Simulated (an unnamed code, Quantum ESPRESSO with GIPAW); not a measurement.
**Solid-state NMR of AlH3 by GIPAW**

The task is to compute the NMR parameters of AlH3 site by site.

What was measured: 27Al quadrupolar coupling 0.25 MHz, in “Applications of Nuclear Magnetic Resonance to Metal Hydrogen Materials. Part II: High Resolution (HR) Solid State NMR” (Applications of Nuclear Magnetic Resonance to Metal Hydrogen Materials. Part II: High Reso, 2008), quoting earlier work. Signs of C_Q are not measured. The 27Al shift is 5.8 ppm against aqueous Al3+, in “Applications of Nuclear Magnetic Resonance to Metal Hydrogen Materials. Part II: High Resolution (HR) Solid State NMR” (Applications of Nuclear Magnetic Resonance to Metal Hydrogen Materials. Part II: High Reso, 2008), quoting earlier work.

Method: DFT, PBE, plane-wave PAW (pslibrary 1.0.0 recipes), scalar-relativistic, GIPAW; a patched development version of the program, in Quantum ESPRESSO with GIPAW 8.0dev (patched build).

## (1) Set-up

It takes space group R-3c (No. 167, trigonal). The conventional cell has a = 4.449 Å, b = 4.449 Å, c = 11.804 Å, α = 90.00°, β = 90.00°, γ = 120.00°. Nearest to Al lie 6 H at 1.72 Å. Nearest to H lie 2 Al at 1.72 Å. Farther neighbours are not listed.

The cell is an entry of the Crystallography Open Database.

This structure had its atoms relaxed beforehand (DFT, PBE-D3(BJ), plane-wave PAW, default files (PAW set soft_2), scalar-relativistic, the unnamed code), starting from the database entry, since shieldings follow bond lengths closely.

## (2) Self-consistent run

The shielding is a linear response of the occupied states, which this run provides. It is converged far beyond what an energy needs, since the response uses the wavefunctions themselves. No empty states are asked for: the response is solved without them. The D3 switch adds an energy alone and leaves the states untouched. The mesh has a spacing of 0.29 Å⁻¹ at most. The PAW files were made with ld1.x from the pslibrary 1.0.0 recipes, with GIPAW reconstruction switched on.

scf.in reads:

```
&control
  calculation = 'scf'
  prefix = 'x'
  outdir = './tmp/'
  pseudo_dir = './'
/
&system
  ibrav = 0
  nat = 8
  ntyp = 2
  ecutwfc = 55
  ecutrho = 330
  nbnd = 6
  vdw_corr = 'grimme-d3'
  dftd3_version = 4
/
&electrons
  conv_thr = 1.0d-10
  mixing_beta = 0.7
  electron_maxstep = 100
/
ATOMIC_SPECIES
  Al 26.982 Al.pbe-n-kjpaw_psl.1.0.0-gipaw.UPF
  H 1.008 H.pbe-kjpaw_psl.1.0.0-gipaw.UPF
CELL_PARAMETERS angstrom
  2.22465000 1.28440228 3.93456667
  -2.22465000 1.28440228 3.93456667
  0.00000000 -2.56880455 3.93456667
ATOMIC_POSITIONS crystal
  Al 0.00000000 -0.00000000 0.00000000
  Al 0.50000000 0.50000000 0.50000000
  H 0.88213582 0.25000000 0.61786418
  H 0.25000000 0.61786418 0.88213582
  H 0.61786418 0.88213582 0.25000000
  H 0.11786418 0.75000000 0.38213582
  H 0.75000000 0.38213582 0.11786418
  H 0.38213582 0.11786418 0.75000000
K_POINTS automatic
  6 6 6 0 0 0
```

Command:

```sh
$ mpirun -np 4 pw.x -nk 4 -in scf.in > scf.out
```

The log of the run:

```text
using ibrav=0 with symmetry is DISCOURAGED, use correct ibrav instead

     bravais-lattice index     =            0
     lattice parameter (alat)  =       8.8796  a.u.
     unit-cell volume          =     455.2055 (a.u.)^3
     number of atoms/cell      =            8
     number of atomic types    =            2
     number of electrons       =        12.00
     number of Kohn-Sham states=            6
     kinetic-energy cutoff     =      55.0000  Ry
     charge density cutoff     =     330.0000  Ry
     scf convergence threshold =      1.0E-10
     mixing beta               =       0.7000
     number of iterations used =            8  plain     mixing
     Exchange-correlation= SLA-PW-PBX-PBC
                           (   1   4   3   4   0   0   0)
[...]
Al                3.00    26.98200     Al( 1.00)
     H                 1.00     1.00800     H ( 1.00)

     12 Sym. Ops., with inversion, found ( 6 have fractional translation)
[...]
DFT-D3 Dispersion Correction (3-body terms):
       Reference C6 values for interpolation:

         atom   Coordination number   C6
         H          0.912             6.05
         H          0.000            15.18
         Al         0.000          1081.08
         Al         0.965           875.51
         Al         1.931           513.50
         Al         2.915           307.19

       Values used:

         atom   Coordination number  R0_AB[au]  C6      C8
         Al         6.860            3.789    307.19  29441.29
         Al         6.860            3.789    307.19  29441.29
         H          1.766            2.062      6.05     73.18
[...]
H          1.766            2.062      6.05     73.18
         H          1.766            2.062      6.05     73.18

         Molecular C6 ( Ry / a.u.^6 ) =      2457.54

     number of k points=    32
[...]
Dense  grid:    46069 G-vectors     FFT dimensions: (  54,  54,  54)

     Smooth grid:    25013 G-vectors     FFT dimensions: (  48,  48,  48)

     Initial potential from superposition of free atoms

     starting charge      11.9954, renormalised to      12.0000
     Starting wfcs are   14 randomized atomic wfcs

     Self-consistent Calculation

     iteration #  1     ecut=    55.00 Ry     beta= 0.70
     Davidson diagonalization with overlap
     ethr =  1.00E-02,  avg # of iterations =  2.0

     total energy              =     -86.04390237 Ry
     estimated scf accuracy    <       0.30713696 Ry

     iteration #  2     ecut=    55.00 Ry     beta= 0.70
     Davidson diagonalization with overlap
     ethr =  2.56E-03,  avg # of iterations =  1.0

     total energy              =     -86.06066421 Ry
     estimated scf accuracy    <       0.01138270 Ry

     iteration #  3     ecut=    55.00 Ry     beta= 0.70
     Davidson diagonalization with overlap
     ethr =  9.49E-05,  avg # of iterations =  3.0

     total energy              =     -86.06502296 Ry
     estimated scf accuracy    <       0.00049670 Ry

[...]
total energy              =     -86.06520202 Ry
[...]
iteration #  9     ecut=    55.00 Ry     beta= 0.70
     Davidson diagonalization with overlap
     ethr =  1.30E-11,  avg # of iterations =  1.2

     total energy              =     -86.06520202 Ry
     estimated scf accuracy    <          1.7E-09 Ry

     iteration # 10     ecut=    55.00 Ry     beta= 0.70
     Davidson diagonalization with overlap
     ethr =  1.30E-11,  avg # of iterations =  2.0

     End of self-consistent calculation
     [one-electron energies left out]

!    total energy              =     -86.06520202 Ry
     total all-electron energy =      -978.350715 Ry
     estimated scf accuracy    <          7.0E-13 Ry

     The total energy is the sum of the following terms:
     one-electron contribution =       5.03761731 Ry
     hartree contribution      =       1.75779463 Ry
     xc contribution           =      -9.50922692 Ry
     ewald contribution        =     -13.95794786 Ry
     DFT-D3 Dispersion         =      -0.06100003 Ry
     one-center paw contrib.   =     -69.33243916 Ry

     convergence has been achieved in  10 iterations
[...]
JOB DONE.
```

Run time: 11 s. Hardware: 4 MPI ranks of Arm Neoverse V2, shared host; peak memory 0.6 GiB; 44 s of CPU time.

It converged in 10 cycles to an estimated accuracy of 7e-13 Ry, on 32 irreducible k-points.

## (3) Shieldings

A uniform field breaks periodicity, so gipaw.x applies it as a wave of small q and takes the limit. It solves for the first-order states, builds the induced current and gets the field at each nucleus by Biot–Savart; the PAW spheres add what the smooth waves miss near the nuclei. pawproj makes the reconstruction use the PAW data sets' own projectors.

nmr.in reads:

```
&inputgipaw
  job = 'nmr'
  prefix = 'x'
  tmp_dir = './tmp/'
  restart_mode = 'from_scratch'
  verbosity = 'low'
  q_gipaw = 0.01
  spline_ps = .true.
  conv_threshold = 1.0d-14
  use_nmr_macroscopic_shape = .true.
  pawproj(1) = .true.
  pawproj(2) = .true.
/
```

Command:

```sh
$ mpirun -np 4 gipaw.x -nk 4 -in nmr.in > nmr.out
```

The log of the run:

```text
[banner, memory and clock lines left out]
[a note of our patched build left out]

     Parallelizing q-star over 1 images

     IMPORTANT: XC functional enforced from input :
     Exchange-correlation= PBE
                           (   1   4   3   4   0   0   0)
     Any further DFT definition will be discarded
     Please, verify this is what you really want
[...]
projs nearly linearly dependent: l=0  n1,n2= 1, 2  s=  0.99968852
[...]
WARNING: some symmetry operations do not permute x, y and z, so the susceptibility and the shape term are
     wrong: all shieldings move alike (in wurtzite BN nosym gave 13 and 6 ppm more at 3 and 6 points an axis).
     Run pw.x with nosym, and raise the mesh until the susceptibility stays

     alpha_pv=     17.2784 eV

     spline_ps is .false., expect some extrapolation errors

     q-space interpolation up to    66.00 Rydberg

     GIPAW job: nmr
     NMR macroscopic correction: yes
             0.6667          0.0000          0.0000
             0.0000          0.6667          0.0000
             0.0000          0.0000          0.6667
[...]
Computing the magnetic susceptibility     isolve=0    ethr=  0.1000E-13
     Starting from scratch
     k-point #    1 of     8      pool #  1    cpu time:       1.1
[...]
End of magnetic susceptibility calculation

     f-sum rule (1st term):
           -11.9741          0.0000          0.0000
             0.0000        -11.9741          0.0000
             0.0000          0.0000        -11.9732

     f-sum rule (2nd term):
            -0.0112         -0.0000          0.0000
            -0.0000         -0.0112          0.0000
            -0.0000          0.0000         -0.0113

     f-sum rule (should be   -11.9836):
           -11.9853          0.0000          0.0000
             0.0000        -11.9853          0.0000
             0.0000          0.0000        -11.9845

[... susceptibilities left out ...]
     Contributions to the NMR chemical shifts: -------------------------------

     Macroscopic shape contribution in ppm:                    2.72
             2.8038         -0.0000         -0.0000
            -0.0000          2.8038         -0.0000
            -0.0000         -0.0000          2.5387

     Core contribution in ppm:

     Atom  1  Al  pos: (  0.000000  0.000000  0.000000)  core sigma:         766.76
     Atom  2  Al  pos: (  0.000000  0.000000  1.256009)  core sigma:         766.76
     Atom  3  H   pos: (  0.299279 -0.028316  1.465344)  core sigma:           0.00
     Atom  4  H   pos: ( -0.174162 -0.245025  1.465344)  core sigma:           0.00
     Atom  5  H   pos: ( -0.125117  0.273342  1.465344)  core sigma:           0.00
     Atom  6  H   pos: ( -0.299279  0.028316  1.046674)  core sigma:           0.00
     Atom  7  H   pos: (  0.174162  0.245025  1.046674)  core sigma:           0.00
     Atom  8  H   pos: (  0.125117 -0.273342  1.046674)  core sigma:           0.00

     Bare contribution in ppm:

     Atom  1  Al  pos: (  0.000000  0.000000  0.000000)  bare sigma:         -10.91
[...]
Atom  2  Al  pos: (  0.000000  0.000000  1.256009)  bare sigma:         -10.91
[...]
Atom  3  H   pos: (  0.299279 -0.028316  1.465344)  bare sigma:          21.65
[...]
Atom  4  H   pos: ( -0.174162 -0.245025  1.465344)  bare sigma:          21.65
[...]
Atom  5  H   pos: ( -0.125117  0.273342  1.465344)  bare sigma:          21.65
[...]
Atom  6  H   pos: ( -0.299279  0.028316  1.046674)  bare sigma:          21.65
[...]
Atom  7  H   pos: (  0.174162  0.245025  1.046674)  bare sigma:          21.65
[...]
Atom  8  H   pos: (  0.125117 -0.273342  1.046674)  bare sigma:          21.65
[...]
Diamagnetic contribution in ppm:

     Atom  1  Al  pos: (  0.000000  0.000000  0.000000)  dia sigma:           2.22
[...]
Atom  2  Al  pos: (  0.000000  0.000000  1.256009)  dia sigma:           2.22
[...]
Atom  3  H   pos: (  0.299279 -0.028316  1.465344)  dia sigma:           1.09
[...]
Atom  4  H   pos: ( -0.174162 -0.245025  1.465344)  dia sigma:           1.09
[...]
Atom  5  H   pos: ( -0.125117  0.273342  1.465344)  dia sigma:           1.09
[...]
Atom  6  H   pos: ( -0.299279  0.028316  1.046674)  dia sigma:           1.09
[...]
Atom  7  H   pos: (  0.174162  0.245025  1.046674)  dia sigma:           1.09
[...]
Atom  8  H   pos: (  0.125117 -0.273342  1.046674)  dia sigma:           1.09
[...]
Paramagnetic contribution in ppm:

     Atom  1  Al  pos: (  0.000000  0.000000  0.000000)  para sigma:        -204.52
[...]
Atom  2  Al  pos: (  0.000000  0.000000  1.256009)  para sigma:        -204.52
[...]
Atom  3  H   pos: (  0.299279 -0.028316  1.465344)  para sigma:           0.00
[...]
Atom  4  H   pos: ( -0.174162 -0.245025  1.465344)  para sigma:           0.00
[...]
Atom  5  H   pos: ( -0.125117  0.273342  1.465344)  para sigma:           0.00
[...]
Atom  6  H   pos: ( -0.299279  0.028316  1.046674)  para sigma:           0.00
[...]
Atom  7  H   pos: (  0.174162  0.245025  1.046674)  para sigma:           0.00
[...]
Atom  8  H   pos: (  0.125117 -0.273342  1.046674)  para sigma:           0.00
[...]
Paramagnetic US occ-occ contribution in ppm:

     Atom  1  Al  pos: (  0.000000  0.000000  0.000000)  para_oo sigma:          -0.09
[...]
Atom  2  Al  pos: (  0.000000  0.000000  1.256009)  para_oo sigma:          -0.09
[...]
Atom  3  H   pos: (  0.299279 -0.028316  1.465344)  para_oo sigma:           0.00
[...]
Atom  4  H   pos: ( -0.174162 -0.245025  1.465344)  para_oo sigma:           0.00
[...]
Atom  5  H   pos: ( -0.125117  0.273342  1.465344)  para_oo sigma:           0.00
[...]
Atom  6  H   pos: ( -0.299279  0.028316  1.046674)  para_oo sigma:           0.00
[...]
Atom  7  H   pos: (  0.174162  0.245025  1.046674)  para_oo sigma:           0.00
[...]
Atom  8  H   pos: (  0.125117 -0.273342  1.046674)  para_oo sigma:           0.00
[...]
Paramagnetic US L_R Q_R contribution in ppm:

     Atom  1  Al  pos: (  0.000000  0.000000  0.000000)  para_lq sigma:           6.06
[...]
Atom  2  Al  pos: (  0.000000  0.000000  1.256009)  para_lq sigma:           6.06
[...]
Atom  3  H   pos: (  0.299279 -0.028316  1.465344)  para_lq sigma:           0.00
[...]
Atom  4  H   pos: ( -0.174162 -0.245025  1.465344)  para_lq sigma:           0.00
[...]
Atom  5  H   pos: ( -0.125117  0.273342  1.465344)  para_lq sigma:           0.00
[...]
Atom  6  H   pos: ( -0.299279  0.028316  1.046674)  para_lq sigma:           0.00
[...]
Atom  7  H   pos: (  0.174162  0.245025  1.046674)  para_lq sigma:           0.00
[...]
Atom  8  H   pos: (  0.125117 -0.273342  1.046674)  para_lq sigma:           0.00
[...]
Total NMR chemical shifts in ppm: ---------------------------------------
     (adopting the Simpson convention for anisotropy and asymmetry)-----------

     Atom  1  Al  pos: (  0.000000  0.000000  0.000000)  Total sigma:         562.24
           572.6768        -12.6994          0.0000
            12.6994        572.6768          0.0000
            -0.0000          0.0000        541.3632

     Al      1    anisotropy:    -31.31    eta:    0.0000
[...]
Atom  2  Al  pos: (  0.000000  0.000000  1.256009)  Total sigma:         562.24
[... its tensor is left out ...]
     Atom  3  H   pos: (  0.299279 -0.028316  1.465344)  Total sigma:          25.46
            25.5372         -0.2120          0.3251
            -0.2120         25.2924         -0.1877
             0.0896         -0.0517         25.5413

     H       3    anisotropy:      0.59    eta:    0.4712
[...]
Atom  4  H   pos: ( -0.174162 -0.245025  1.465344)  Total sigma:          25.46
[... its tensor is left out ...]
     Atom  5  H   pos: ( -0.125117  0.273342  1.465344)  Total sigma:          25.46
[... its tensor is left out ...]
     Atom  6  H   pos: ( -0.299279  0.028316  1.046674)  Total sigma:          25.46
[... its tensor is left out ...]
     Atom  7  H   pos: (  0.174162  0.245025  1.046674)  Total sigma:          25.46
[... its tensor is left out ...]
     Atom  8  H   pos: (  0.125117 -0.273342  1.046674)  Total sigma:          25.46
[... its tensor is left out ...]
```

Wall time 68 s (4 MPI ranks); peak memory 0.44 GiB.

(Continued in part 2 of 2.)

[Banner, clock, file and message-heading lines were taken out of the pw.x and gipaw.x logs.]

[Logs are printed without paths, hosts, clocks, repeated set-up lines and the standing remarks that a program may print on its own settings, such as how far it seeks lower states.]

[Hosts, paths, dates, database ids (printed as entryN), source tags and the programs' standing remarks are cut or masked in the printed files.]

[Where no reference line passes its bar on scatter, no shift is given, so a measured shift of this compound may stand uncompared.]
